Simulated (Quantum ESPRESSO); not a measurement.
# SiC (Moissanite 3C): potentials for phonons, part 3 of 3

Wanted: the same phonon run on SiC (Moissanite 3C) at several levels.

Quantum ESPRESSO 7.5; DFT LDA, scalar-relativistic, plane waves, PseudoDojo norm-conserving pseudopotentials.

So far, mean static dielectric tensor (ions relaxed, fixed cell): step 6 (zone-centre analysis) 10.2. The relaxed cell has a = 4.326 Å (conventional setting).

**10. Zone-centre response, LDA, JTH PAW**

Level of this step: DFT LDA, scalar-relativistic, plane waves, JTH PAW pseudopotentials (Quantum ESPRESSO).

It starts from a fresh copy of the ground state of step 9.

Contents of ph.in:

```
phonons
 &inputph
    prefix='x',
    outdir='./tmp',
    fildyn='g.dyn',
    tr2_ph=1.0d-18,
    epsil=.true.,
 /
0.000000000000 0.000000000000 0.000000000000
```

On the command line:

```
> OMP_NUM_THREADS=1 mpirun -n 4 ph.x -nk 4 -in ph.in > ph.out
```

What it wrote:

```text
[banners, grids, parts of the stress and lines that vanish by symmetry left out]
[banner, memory and clock lines left out]
Program PHONON v.7.5

[...]
Exchange-correlation= PW
                           (   1   4   0   0   0   0   0)
[...]
kinetic-energy cut-off    =      50.0000  Ry
     charge density cut-off    =     250.0000  Ry
     convergence threshold     =      1.0E-18
[...]
Exchange-correlation= PW
                           (   1   4   0   0   0   0   0)
[...]
q = (   0.0000000   0.0000000   0.0000000 )
     25 Sym.Ops. (with q -> -q+G )
     G cutoff =  211.6281  (   9185 G-vectors)     FFT grid: ( 30, 30, 30)
     G cutoff =  169.3025  (   6423 G-vectors)  smooth grid: ( 25, 25, 25)
     number of k points=    72
[...]
Mode symmetry, T_d (-43m)  point group:
[...]
Dielectric constant
[...]
End of electric fields calculation
          Dielectric constant in cartesian axis
[...]
Ey  (       -0.00000        2.71041       -0.00000 )
      Ez  (        0.00000       -0.00000        2.71041 )
           atom    2  C     Mean Z*:       -2.71172
      Ex  (       -2.71172       -0.00000        0.00000 )
      Ey  (       -0.00000       -2.71172        0.00000 )
      Ez  (        0.00000        0.00000       -2.71172 )
          Effective charges Sum: Mean:       -0.00131
[...]
Effective charges (d Force / dE) in cartesian axis with asr applied:
           atom    1  Si    Mean Z*:        2.71107
[...]
atom    2  C     Mean Z*:       -2.71107
[...]
q = (    0.000000000   0.000000000   0.000000000 )
[...]
freq (    1) =      -0.164888 [THz] =      -5.500067 [cm-1]
     freq (    2) =      -0.164888 [THz] =      -5.500067 [cm-1]
     freq (    3) =      -0.164888 [THz] =      -5.500067 [cm-1]
     freq (    4) =      23.960448 [THz] =     799.234515 [cm-1]
     freq (    5) =      23.960448 [THz] =     799.234515 [cm-1]
     freq (    6) =      23.960448 [THz] =     799.234515 [cm-1]
[...]
Mode symmetry, T_d (-43m)  point group:
     freq (   1-   3) =         -5.5  [cm-1]   --> T_2  G_15 P_4   I+R
     freq (   4-   6) =        799.2  [cm-1]   --> T_2  G_15 P_4   I+R
```

Wall time 23 s (4 MPI ranks of Arm Neoverse V1, shared host); 93 s of CPU time.

This step gave:

| Item | Value |
| --- | --- |
| miss of the charge sum rule | 0.001310 e |
| largest acoustic frequency at the zone centre before the sum rule | -5.5 cm⁻¹ |
| highest optical zone-centre mode (no LO-TO term) | 799.2 cm⁻¹ |
| lowest optical zone-centre mode | 799.2 cm⁻¹ |
| mean high-frequency dielectric constant | 6.934 |
| largest Born charge in size (third of the trace) | 2.712 e |

Born charge (rows field, columns displacement), before the sum rule (e), principal values of the symmetric part by kind of site:

```csv
atom,atoms with these values,low,middle,high,mean
Si1,1,2.71,2.71,2.71,2.71
C2,1,-2.71,-2.71,-2.71,-2.71
```

In full for Si1:

```
2.71 0.00 0.00
0.00 2.71 0.00
0.00 0.00 2.71
```

The acoustic modes at Γ come out as far as 5.5 cm⁻¹ from zero, where they should vanish, a small numerical error; the Born charges miss their sum rule by 0.0013 e, which is good.

**11. Zone-centre analysis, LDA, JTH PAW**

Contents of dynmat.in:

```
 &input
    fildyn='g.dyn',
    asr='simple',
    fileig='dynmat.eig',
    lperm=.true.,
 /
```

On the command line:

```
> dynmat.x -in dynmat.in > dynmat.out
```

What it wrote:

```text
[banners, grids, parts of the stress and lines that vanish by symmetry left out]
[banner, memory and clock lines left out]
Program DYNMAT v.7.5

     Reading Dynamical Matrix from file g.dyn
     ...Force constants read
     ...epsilon and Z* read
     A direction for q was not specified:TO-LO splitting will be absent

     Polarizability (A^3 units)
     multiply by 0.335794 for Clausius-Mossotti correction
         9.559130    0.000000   -0.000000
         0.000000    9.559130   -0.000000
[...]
IR activities are in (D/A)^2/amu units

# mode   [cm-1]    [THz]      IR
    1     -0.00   -0.0000    0.0000
    2     -0.00   -0.0000    0.0000
    3      0.00    0.0000    0.0000
    4    799.28   23.9617   20.1556
    5    799.28   23.9617   20.1556
    6    799.28   23.9617   20.1556

Electronic dielectric permittivity tensor (relative, adimensional)
[...]
... with zone-center polar mode contributions
[...]
-0.000000   10.258154    0.000000
        -0.000000    0.000000   10.258154
```

Elapsed: 0.45 s, on 1 thread.

This step gave:

| Quantity | Value |
| --- | --- |
| highest optical zone-centre mode (no LO-TO term) | 799.3 cm⁻¹ |
| lowest optical zone-centre mode | 799.3 cm⁻¹ |
| mean static dielectric constant | 10.26 |

Unit eigenvectors of the mass-weighted matrix after the sum rule; no LO-TO term. Modes at Γ, with each element's share of the kinetic energy:

| mode | frequency (cm⁻¹) | symmetry | Si % | C % |
| --- | --- | --- | --- | --- |
| 1 | 0.0 | acoustic | 70 | 30 |
| 2 | 0.0 | acoustic | 70 | 30 |
| 3 | 0.0 | acoustic | 70 | 30 |
| 4 | 799.3 | T2 | 30 | 70 |
| 5 | 799.3 | T2 | 30 | 70 |
| 6 | 799.3 | T2 | 30 | 70 |

With LDA and JTH PAW the highest optical mode lies at 799 cm⁻¹, +0.1 % from the first level, in a cell 0.1 % larger.

**12. The ladder**

Simple sum rule. Levels:

| functional | potentials | ecutwfc (Ry) | k mesh | volume (Å³/atom) | pressure (GPa) | gap (eV) | optical mode 1 (cm⁻¹) | optical mode 2 (cm⁻¹) | optical mode 3 (cm⁻¹) | mean ε∞ | CPU time (s) |
| --- | --- | --- | --- | --- | --- | --- | --- | --- | --- | --- | --- |
| LDA | PseudoDojo norm-conserving | 82 | 12x12x12 | 10.11 | -0.02 | 1.311 | 798.3 | 798.3 | 798.3 | 6.878 | 275.4 |
| LDA | JTH PAW | 50 | 12x12x12 | 10.12 | 0 | 1.296 | 799.3 | 799.3 | 799.3 | 6.934 | 105.5 |

**13. What came out**

```yaml
space_group_after_relaxation: F-43m
volume_per_atom: 10.1 Å³
gap_on_the_k_mesh: 1.31 eV
highest_optical_zone_centre_mode_no_lo_to_term: 798.3 cm⁻¹
highest_mode_moved_by_the_lo_to_term: 974.1 cm⁻¹
mean_high_frequency_dielectric_constant: 6.88
largest_born_charge_in_size_third_of_the_trace: 2.72 e
mean_static_dielectric_constant: 10.2
imaginary_optical_modes_at_the_zone_centre_first_level_no_q_mesh_in_this_session: none
highest_listed_optical_mode_lda_with_pseudodojo_nc: 798.3 cm⁻¹
highest_listed_optical_mode_lda_with_jth_paw: 799.3 cm⁻¹
```

In words: Counted from their means, the levels span 0.1 % in volume and 0.1 % in the highest listed mode, with one functional throughout. Left out of this account: PBE+D3(BJ) with GBRV ultrasoft, since it is gradient-corrected and no frozen-mode check or second program bears its response out; PBE with PseudoDojo NC, since it is gradient-corrected and no frozen-mode check or second program bears its response out; Wu-Cohen GGA with GBRV ultrasoft, since it is gradient-corrected and no frozen-mode check or second program bears its response out; vdW-DF-cx with GBRV ultrasoft, since it is gradient-corrected and no frozen-mode check or second program bears its response out. What is said of the levels holds for those shown. At the LDA level the optical modes of SiC (Moissanite 3C) at the zone centre (no LO-TO term) lie at 798 cm⁻¹. Along the directions run, the highest mode that the macroscopic field moves lies at 974 cm⁻¹. Lattice motion raises the mean dielectric constant from 6.878 to 10.24. The Lyddane-Sachs-Teller relation holds: (ωLO/ωTO)² is 1.49 and ε₀/ε∞ is 1.49. These are harmonic frequencies at zero temperature: anharmonic shifts and linewidths and thermal expansion are left out.

Computed beside measured:

| quantity | measured | LDA PseudoDojo norm-conserving, Quantum ESPRESSO | LDA JTH, Quantum ESPRESSO |
| --- | --- | --- | --- |
| lattice constant a (Å) | 4.357 | 4.325 (-0.7 %) | 4.326 (-0.7 %) |
| ε∞ (mean of the tensor) | 6.49 | 6.88 (+6.0 %) | 6.93 (+6.8 %) |
| Raman mode, TO, upper component of the … (cm⁻¹) | 794.3 | 798 (+0.5 %) | 799 (+0.6 %) |
| infrared mode, TO at Gamma (cm⁻¹) | 797.5 | 798 (+0.1 %) | 799 (+0.2 %) |

Measured values from arxiv:1210.3244 (2012), arxiv:astro-ph/9903031 (1999), pmc:10585298 (2023) and arxiv:0803.1210 (2008).

How well it matches: The lattice constant a is off by -0.7 % at LDA PseudoDojo norm-conserving, Quantum ESPRESSO: fair agreement. The ε∞ is off by +6.0 % at LDA PseudoDojo norm-conserving, Quantum ESPRESSO: good agreement. The Raman mode is off by +0.5 % at LDA PseudoDojo norm-conserving, Quantum ESPRESSO: good agreement. The infrared mode is off by +0.1 % at LDA PseudoDojo norm-conserving, Quantum ESPRESSO: good agreement. The grades are ours: good and fair within 0.7 and 1.5 % for the lattice constant a, 7 and 18 % for the ε∞, 3 and 7 % for the Raman mode and 3 and 7 % for the infrared mode. Zero-point motion and thermal expansion (measured at up to 292 K) are not in the computed lattice constants, Raman mode and infrared mode.

[Host names and launcher messages were left out of these logs when they were recorded.]

[Logs are printed without paths, hosts, clocks, repeated set-up lines and the standing remarks that a program may print on its own settings, such as how far it seeks lower states.]

[Hosts, paths, dates, database ids (printed as entryN), source tags and the programs' standing remarks are cut or masked in the printed files.]
